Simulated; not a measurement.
# Lattice dynamics of CdS (Hawleyite, F-43m), part 2 of 2

How does CdS (Hawleyite, F-43m) vibrate, and is this structure a minimum?

DFT PBE, scalar-relativistic, plane waves, PAW; PAW set soft_1.

So far. Step 3 (Tight relaxation): The forces vanish by symmetry and the pressure is 0.009 GPa, within the tolerances set. The cell now holds 26.02 Å³/atom. The relaxed cell has a = 5.927 Å (conventional setting).

### Step 4. Linear response at the zone centre

The zone centre is the only wavevector solved here; it holds the modes that light can see, as far as symmetry allows. The response to a homogeneous field gives the Born charges and the dielectric tensor.

File input.yaml:

```yaml
crystal:
  lattice:
    - [0.0, 2.9634375818, 2.9634375818]
    - [2.9634375818, 0.0, 2.9634375818]
    - [2.9634375818, 2.9634375818, 0.0]
  atoms:
    - { symbol: Cd, position: [0.0, 0.0, 0.0] }
    - { symbol: S, position: [0.25, 0.25, 0.25] }
kpoints:
  mp_grid: { grid: [8, 8, 8] }
hamiltonian:
  xc: pbe
  pseudopotentials: { kind: paw, paw: { folder: soft_1 } }
scf:
  occupations: { method: fixed }
output:
  eigenvalues: true
phonons:
  method: dfpt
  dielectric: true
  rigid_motions: translations
```

On the command line:

```bash
$ dft run input.yaml --threads 4 --pin off --max-ram 7168MiB --backend cpu --events-out ev --progress --plain --runs-dir out
```

Numbers of over 12 decimals in the logs are rounded to 6 here.

The program printed:

```text
[...]
Crystal: 2 atoms, lattice volume = 52.050 Å³
Basis set: ecut = 420 eV, 965 PW (Γ), exchange–correlation on 60×60×60 points (8 copies of the dense FFT grid, shifted against one another)
Bands: 17, of which v1, the nominal top of the filled ones, is band 13 counted from 1 (12 counted from 0)
Symmetry: 24 space group operations
k-points: 95 of 512 (irreducible under 4 space group operations, time reversal used)
[...]
SCF iter   1: F=—  HF=-9157.973658 eV  |F-HF|=—  |Δ(HF+E_count)|=         —  Δρ=2.81e-2  dr2=3.51e-1  ethr=3.10e-3  ⟨swp⟩=5.1  Hψ=7152  notcnv=0  defer=180
[...]
SCF iter   9: F=-9157.899995 eV  HF=-9157.899995 eV  |F-HF|=3.64e-12  |Δ(HF+E_count)|=  6.91e-11  Δρ=7.91e-8  dr2=3.20e-12  ethr=1.00e-12  ⟨swp⟩=8.7  Hψ=9603  notcnv=0
SCF 1 converged in 9 iterations: F = -9157.899995 eV  dr2 = 3.20e-12
[...]
DFPT response loops at Γ: preconditioner auto → none (the input reference at scf.mixing.eps_inf says where Resta's filter doesn't serve); β = 0.50; Broyden in place of MSR1
── the response to a field inside a basis, on 10×10×10 k-points: an SCF that follows is theirs, and a resumed run solves both again ──
Bands: 14, of which v1, the nominal top of the filled ones, is band 13 counted from 1 (12 counted from 0)
k-points: 110
[...]
Eigensolver: Dense (110 Hₖ)
SCF iter   1: F=—  HF=-9157.897789 eV  |F-HF|=—  |Δ(HF+E_count)|=         —  Δρ=2.23e-4  dr2=4.44e-6  ethr=1.00e-1
[...]
SCF iter   4: F=-9157.897794 eV  HF=-9157.897794 eV  |F-HF|=9.59e-9  |Δ(HF+E_count)|=   6.51e-8  Δρ=7.53e-6  dr2=2.32e-8  ethr=8.65e-10
SCF 1 converged in 4 iterations: F = -9157.897794 eV  dr2 = 2.32e-8
[...]
WARN: field response: ε∞ stands inside a basis, on 10×10×10 points; the force constants stand on the 8×8×8 k-mesh, whose period is 11.19 times the interband length at k = (0.0000, 0.0000, 0.0000), direct gap 1.040 eV, under 14: take them and everything formed from them as unconverged, and compare with a denser kpoints.mp_grid
SCF converged after 9 iterations
Free energy (F): -9157.899995 eV
[...]
Internal energy: -9157.899995 eV  (E = F + TS)
E sigma→0 (E₀):  -9157.899995 eV
Fermi energy:    6.251583 eV
[...]
--- Band table (eV; the first three rows and the last of 95) ---
  k-point 0: bands = [... 9 lower, -0.8927, 6.2516, 6.2516, 6.2516, 7.2919, 12.7854, 12.7854, 12.7854]
  k-point 1: bands = [... 9 lower, -0.8936, 5.2592, 6.1409, 6.1409, 8.1248, 12.5124, 12.9709, 12.9709]
  k-point 2: bands = [... 9 lower, -0.8888, 3.8738, 5.8907, 5.8907, 8.9251, 12.4714, 13.2618, 13.2618]
  k-point 94: bands = [... 9 lower, -0.3370, 2.5778, 4.1936, 4.2314, 11.4678, 11.6881, 13.3804, 14.2887]
--- Phonons (Γ-DFPT): 2 representative perturbations + reference, on 95 of 512 k-points (Σ response iterations 6) ---
  k mesh reduced under 4 symmetry operations, with k and −k counted as one. Each operation leaves every solved perturbation unchanged. A smaller set is not considered because the run solves the response to a homogeneous field
  ASR residual: 4.965e-5 → 0.000e0 eV/Å²; symmetrization residual: 3.988e-6 eV/Å²
  ASR residual per site (eV/Å²): 2.25e-5 4.97e-5
  Γ frequencies (cm⁻¹): 0.00 0.00 0.00 216.01 216.01 216.01
  ε∞ (high-frequency dielectric tensor):
        6.246114     0.000000     0.000000
        0.000000     6.246114     0.000000
        0.000000     0.000000     6.246114
  ε⁰ (static dielectric tensor: ions relaxed, cell fixed):
       10.292436     0.000000    -0.000000
        0.000000    10.292436    -0.000000
       -0.000000    -0.000000    10.292436
  ε⁰ − ε∞ (ionic part):
        4.046322     0.000000    -0.000000
        0.000000     4.046322    -0.000000
       -0.000000    -0.000000     4.046322
  softest optical mode at Γ: 216.01 cm⁻¹; the repairs (sum rule, projections) moved no ω² at Γ by more than (0.79 cm⁻¹)²
  Born effective charges Z* (e; rows j = field, columns β = displacement):
    site 0:
         2.23205    0.00000   -0.00000
        -0.00000    2.23205    0.00000
        -0.00000    0.00000    2.23205
    site 1:
        -2.23205   -0.00000    0.00000
         0.00000   -2.23205   -0.00000
         0.00000   -0.00000   -2.23205
  Z* charge neutrality: 3.634e-4 e pre-enforcement
  solved inside a basis spanned on kpoints, on 10×10×10 k-points transformed towards the longest dipole: ε∞ is read to err by 1.6e-2, Z* by 2.1e-2 e (field_mesh: kpoints solves on kpoints); Z* is corrected for what the basis lacks
  optical modes at Γ without the LO–TO term, one row a degenerate level:
      ω (cm⁻¹)  modes    IR ((D/Å)²/amu)
        216.01      3            13.8229
  optical modes at Γ + LO–TO along q̂ = [1.0000, 0.0000, 0.0000]:
      ω (cm⁻¹)  modes    IR ((D/Å)²/amu)
        216.01      2             9.2153
        277.29      1             4.6076
  optical modes at Γ + LO–TO along q̂ = [0.0000, 1.0000, 0.0000]:
      ω (cm⁻¹)  modes    IR ((D/Å)²/amu)
        216.01      2             9.2153
        277.29      1             4.6076
  optical modes at Γ + LO–TO along q̂ = [0.0000, 0.0000, 1.0000]:
      ω (cm⁻¹)  modes    IR ((D/Å)²/amu)
        216.01      2             9.2153
        277.29      1             4.6076
```

Elapsed: 1.9 min, on 4 threads of Intel Xeon at 2.50GHz (Skylake/Cascade Lake), shared host; peak memory 0.69 GiB.

Numbers from this step:

| Item | Value |
| --- | --- |
| sum-rule residual before enforcement | 4.97e-5 eV/Å² |
| miss of the charge sum rule | 3.63e-4 e |
| estimated error of the dielectric tensor | 0.01639 |
| estimated error of the Born charges | 0.02070 e |
| point group | -43m |
| highest optical mode at the zone centre (no LO-TO term) | 216.0 cm⁻¹ |
| lowest optical zone-centre mode | 216.0 cm⁻¹ |
| mean high-frequency dielectric constant | 6.246 |
| largest Born charge (third of the trace) | 2.232 e |
| mean static dielectric constant | 10.29 |
| top of the zone-centre spectrum with the field | 277.3 cm⁻¹ |

Without the LO-TO term. Patterns of degenerate modes are one choice out of their space. The modes at Γ (shares of kinetic energy by element, %):

| mode | frequency (cm⁻¹) | symmetry | Cd % | S % |
| --- | --- | --- | --- | --- |
| 1 | 0.0 | acoustic | 78 | 22 |
| 2 | 0.0 | acoustic | 78 | 22 |
| 3 | 0.0 | acoustic | 78 | 22 |
| 4 | 216.0 | T2 | 22 | 78 |
| 5 | 216.0 | T2 | 22 | 78 |
| 6 | 216.0 | T2 | 22 | 78 |

Displacements in mode 4 (216.0 cm⁻¹), the largest set to 1:
```
Cd1  0.00 -0.29  0.00
S2   0.00  1.00  0.00
```

Optical modes at the zone centre, without and with the macroscopic field of the longitudinal modes; each column is sorted by frequency, so a row need not hold one and the same mode. Modes with and without the field, by row:

| rank among optical modes | no field (cm⁻¹) | q along (1, 0, 0) (cm⁻¹) |
| --- | --- | --- |
| 1 | 216 | 216 |
| 2 | 216 | 216 |
| 3 | 216 | 277.3 |

Born charge (rows field, columns displacement) (e), principal values of the symmetric part by kind of site:

| atom | atoms with these values | low | middle | high | mean |
| --- | --- | --- | --- | --- | --- |
| Cd1 | 1 | 2.23 | 2.23 | 2.23 | 2.23 |
| S2 | 1 | -2.23 | -2.23 | -2.23 | -2.23 |

In full for Cd1:

```
2.23 0.00 0.00
0.00 2.23 0.00
0.00 0.00 2.23
```

High-frequency dielectric tensor:

```
6.25 0.00 0.00
0.00 6.25 0.00
0.00 0.00 6.25
```

Static dielectric tensor (ions relaxed, fixed cell):

```
10.29  0.00  0.00
 0.00 10.29  0.00
 0.00  0.00 10.29
```

Transverse modes. Infrared lines, with heights relative to the strongest:

| position (cm⁻¹) | label | relative intensity |
| --- | --- | --- |
| 216 | T2 | 100 |

Before it was imposed, the acoustic sum rule was missed by 5.0e-5 eV/Å² and the charge sum rule by 3.6e-4 e. Small misses are needed for a sound result but don't prove that mesh and cutoff are converged. The lowest optical mode is real, 216 cm⁻¹.

The log warns of the k mesh: “the force constants stand on the 8×8×8 k-mesh, whose period is 11.19 times the interband length at k = (0.0000, 0.0000, 0.0000), direct gap 1.040 eV, under 14: take them and everything formed from them as unconverged”.

### Step 5. What came out

| Item | Value |
| --- | --- |
| space group after relaxation (within 0.01 Å) | F-43m |
| volume per atom | 26.0 Å³ |
| gap on the k-mesh | 1.04 eV |
| highest optical mode at the zone centre (no LO-TO term) | 216 cm⁻¹ |
| top of the zone-centre spectrum with the field | 277 cm⁻¹ |
| lowest optical zone-centre mode | 216 cm⁻¹ |
| mean high-frequency dielectric constant | 6.25 |
| mean static dielectric constant | 10.3 |
| largest Born charge (third of the trace) | 2.23 e |
| imaginary modes at Γ (the only wavevector solved) | none |

The structure is stable against zone-centre distortions, since no mode there is imaginary; other wavevectors were not solved, so zone-boundary instabilities are untested. Without the field, the optical modes at Γ form one degenerate level at 216 cm⁻¹. No dispersion was computed. The highest mode in this list at Γ, 216.0 cm⁻¹, is mostly motion of S (78 % of the kinetic energy). With the macroscopic field of the longitudinal modes the top of the zone-centre spectrum lies at 277 cm⁻¹, against 216 cm⁻¹ without it. Lattice motion raises the mean dielectric constant from 6.246 to 10.29. The strongest infrared line is at 216 cm⁻¹. With the field response the log warns that the k mesh is coarse for the force constants too, so the frequencies may not be converged. These are harmonic frequencies at zero temperature: anharmonic shifts, linewidths and thermal expansion are left out.

[Logs are printed without paths, hosts, clocks, repeated set-up lines and the standing remarks that a program may print on its own settings, such as how far it seeks lower states.]

[Hosts, paths, dates, database ids (printed as entryN), source tags and the programs' standing remarks are cut or masked in the printed files.]
